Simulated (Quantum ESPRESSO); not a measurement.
# LiF (Griceite): the LO frequency by hand

Aim: work out the LO frequency and the static dielectric constant of LiF (Griceite) from one linear-response run, then check them.

Calculated with Quantum ESPRESSO 7.5; DFT LDA, scalar-relativistic, plane waves, PseudoDojo norm-conserving pseudopotentials.

## Step 1: Set-up

Symmetry: Fm-3m, No. 225, cubic system. The conventional cell has a = 3.905 Å, b = 3.905 Å, c = 3.905 Å, α = 90.00°, β = 90.00°, γ = 90.00°. Nearest to Li lie 6 F at 1.95 Å. F has 6 Li at 1.95 Å nearest. Farther neighbours and most contacts between anions are not listed.

As a file:

```cif
data_structure
_symmetry_space_group_name_H-M 'Fm-3m'
_symmetry_Int_Tables_number 225
_cell_length_a 3.9049
_cell_length_b 3.9049
_cell_length_c 3.9049
_cell_angle_alpha 90.000
_cell_angle_beta 90.000
_cell_angle_gamma 90.000
_cell_volume 59.54
loop_
_atom_site_label
_atom_site_type_symbol
_atom_site_symmetry_multiplicity
_atom_site_Wyckoff_symbol
_atom_site_fract_x
_atom_site_fract_y
_atom_site_fract_z
_atom_site_occupancy
Li1 Li 4 a 0.00000 0.00000 0.00000 1
F1 F 4 b 0.00000 0.50000 0.00000 1
```

This is the cell after its relaxation at this level of theory, not the database cell from which that began.

## Step 2: What the response run gave

A linear-response run on the relaxed cell, with the response to an electric field; only its zone-centre results are used. Cutoff 92 Ry, k mesh 12×12×12.

Output:

```text
[banners, grids, parts of the stress and lines that vanish by symmetry left out]
Program PHONON v.7.5
     Reading xml data from directory:

[...]
Exchange-correlation= PW
                           (   1   4   0   0   0   0   0)
[...]
kinetic-energy cut-off    =      92.0000  Ry
     charge density cut-off    =     368.0000  Ry
     convergence threshold     =      1.0E-18
[...]
Exchange-correlation= PW
                           (   1   4   0   0   0   0   0)
[...]
q = (   0.0000000   0.0000000   0.0000000 )
     49 Sym.Ops. (with q -> -q+G )
     G cutoff =  507.5853  (  12039 G-vectors)     FFT grid: ( 32, 32, 32)
     number of k points=    72
[...]
Mode symmetry, O_h (m-3m)  point group:
[...]
Dielectric constant
[...]
End of electric fields calculation
          Dielectric constant in cartesian axis
          (       2.113800281      -0.000000000       0.000000000 )
          (      -0.000000000       2.113800281       0.000000000 )
          (       0.000000000       0.000000000       2.113800281 )
          Effective charges (d Force / dE) in cartesian axis without acoustic sum rule applied (asr)
           atom    1  Li    Mean Z*:        1.04181
      Ex  (        1.04181       -0.00000       -0.00000 )
      Ey  (       -0.00000        1.04181        0.00000 )
      Ez  (       -0.00000        0.00000        1.04181 )
           atom    2  F     Mean Z*:       -1.04178
      Ex  (       -1.04178        0.00000       -0.00000 )
      Ey  (        0.00000       -1.04178        0.00000 )
      Ez  (       -0.00000        0.00000       -1.04178 )
          Effective charges Sum: Mean:        0.00003
[...]
Effective charges (d Force / dE) in cartesian axis with asr applied:
           atom    1  Li    Mean Z*:        1.04180
[...]
atom    2  F     Mean Z*:       -1.04180
[...]
Representation #   1 modes #   1   2   3
[...]
End of self-consistent calculation
     Convergence has been achieved
     Representation #   2 modes #   4   5   6
[...]
End of self-consistent calculation
     Convergence has been achieved
[...]
Dielectric constant in cartesian axis
          (       2.113800281      -0.000000000       0.000000000 )
          (      -0.000000000       2.113800281       0.000000000 )
          (       0.000000000       0.000000000       2.113800281 )
          Effective charges (d Force / dE) in cartesian axis without acoustic sum rule applied (asr)
           atom    1  Li    Mean Z*:        1.04181
      Ex  (        1.04181       -0.00000       -0.00000 )
      Ey  (       -0.00000        1.04181        0.00000 )
      Ez  (       -0.00000        0.00000        1.04181 )
           atom    2  F     Mean Z*:       -1.04178
      Ex  (       -1.04178        0.00000       -0.00000 )
      Ey  (        0.00000       -1.04178        0.00000 )
      Ez  (       -0.00000        0.00000       -1.04178 )
          Effective charges Sum: Mean:        0.00003
[...]
Effective charges (d Force / dE) in cartesian axis with asr applied:
           atom    1  Li    Mean Z*:        1.04180
[...]
atom    2  F     Mean Z*:       -1.04180
[...]
q = (    0.000000000   0.000000000   0.000000000 )
[...]
freq (    1) =       0.055534 [THz] =       1.852410 [cm-1]
     freq (    2) =       0.055534 [THz] =       1.852410 [cm-1]
     freq (    3) =       0.055534 [THz] =       1.852410 [cm-1]
     freq (    4) =      10.279135 [THz] =     342.875041 [cm-1]
     freq (    5) =      10.279135 [THz] =     342.875041 [cm-1]
     freq (    6) =      10.279135 [THz] =     342.875041 [cm-1]
[...]
Mode symmetry, O_h (m-3m)  point group:
     freq (   1-   3) =          1.9  [cm-1]   --> T_1u G_15  G_4- I
     freq (   4-   6) =        342.9  [cm-1]   --> T_1u G_15  G_4- I

   JOB DONE.
```

```csv
quantity,value
cell volume Ω (Å³),14.886
mass of Li (u),6.940
mass of F (u),18.998
"Born charge of Li, raw (e)",1.042
"Born charge of F, raw (e)",-1.042
ε∞,2.114
ω(TO) after the sum rule (cm⁻¹),342.9
```

## Step 3: The calculation

The charges must sum to zero over the cell; taking off their mean, 0.000 e, leaves Z* = 1.042 e on Li. In the polar mode Li moves against F, so the reduced mass is μ = 6.94 × 19.00 / 25.94 = 5.083 u.

A longitudinal wave builds up a field that adds to the restoring force: ω(LO)² = ω(TO)² + 4π Z*² / (μ Ω ε∞), in Hartree atomic units. With μ = 9266 electron masses and Ω = 100.45 bohr³ the second term is 6.9319e-06 Ha², or 333902 cm⁻² (1 Ha = 219474.6 cm⁻¹).

So ω(LO) = √(117567 + 333902) = 671.9 cm⁻¹, and by the Lyddane-Sachs-Teller relation ε₀ = ε∞ (ω(LO)/ω(TO))² = 8.12.

## Step 4: Check against the program

The analysis program adds the same non-analytic term to the full matrix, here for q along (1 0 0).

Output:

```text
[banner, memory and clock lines left out]
Program DYNMAT v.7.5

     Reading Dynamical Matrix from file g.dyn
     ...Force constants read
     ...epsilon and Z* read

     Polarizability (A^3 units)
     multiply by 0.729253 for Clausius-Mossotti correction
         1.319387   -0.000000    0.000000
        -0.000000    1.319387    0.000000
         0.000000    0.000000    1.319387

     IR activities are in (D/A)^2/amu units

# mode   [cm-1]    [THz]      IR
    1     -0.00   -0.0000    0.0000
    2     -0.00   -0.0000    0.0000
    3     -0.00   -0.0000    0.0000
    4    342.88   10.2791    4.9261
    5    342.88   10.2791    4.9261
    6    671.91   20.1433    4.9261
```

ε₀ comes from the program's run without a direction of q.

```csv
quantity,by hand,program
ω(LO) (cm⁻¹),671.9,671.9
ε₀,8.12,8.12
```

## Step 5: Summary of results

```yaml
to_mode: 342.9 cm⁻¹
lo_mode: 671.9 cm⁻¹
static_dielectric_constant: 8.117
```

What this shows: The LO mode of LiF (Griceite) lies at 672 cm⁻¹, 329 cm⁻¹ above the TO mode; the formula meets the program within 0.1 cm⁻¹, as it must for a cubic crystal with one polar mode. ω(LO)² − ω(TO)² goes with Z*²/ε∞: an error of 5 % in ε∞ would move the LO mode by 11.9 cm⁻¹, and semilocal functionals tend to overestimate ε∞. These are harmonic values at zero temperature, at the volume of this functional, for the structure held cubic; stability elsewhere in the zone is no part of this calculation.

Wall times in the study that this comes from, which may hold more runs than are used here (LDA, LiF, 2 atoms, k-mesh 12×12×12, cutoff 92 Ry), on shared hosts:

| program | run | hardware | runs | wall time |
| --- | --- | --- | --- | --- |
| Quantum ESPRESSO's pw.x | SCF | 4 MPI ranks of Intel Xeon Platinum 8375C at 2.90GHz (Ice Lake) | 1 | 2.7 s |
| Quantum ESPRESSO's ph.x | phonons by linear response | 4 MPI ranks of Intel Xeon Platinum 8375C at 2.90GHz (Ice Lake) | 1 | 22 s |
| Quantum ESPRESSO's dynmat.x | zone-centre modes, IR and Raman | 1 thread of Intel Xeon Platinum 8375C at 2.90GHz (Ice Lake) | 2 | 0.57 s each |

Each time is that of one step. Some steps read the files of earlier runs, which need not all be listed here.

[Host names and launcher messages were left out of these logs when they were recorded.]

[Logs are printed without paths, hosts, clocks, repeated set-up lines and the standing remarks that a program may print on its own settings, such as how far it seeks lower states.]

[Hosts, paths, dates, database ids (printed as entryN), source tags and the programs' standing remarks are cut or masked in the printed files.]
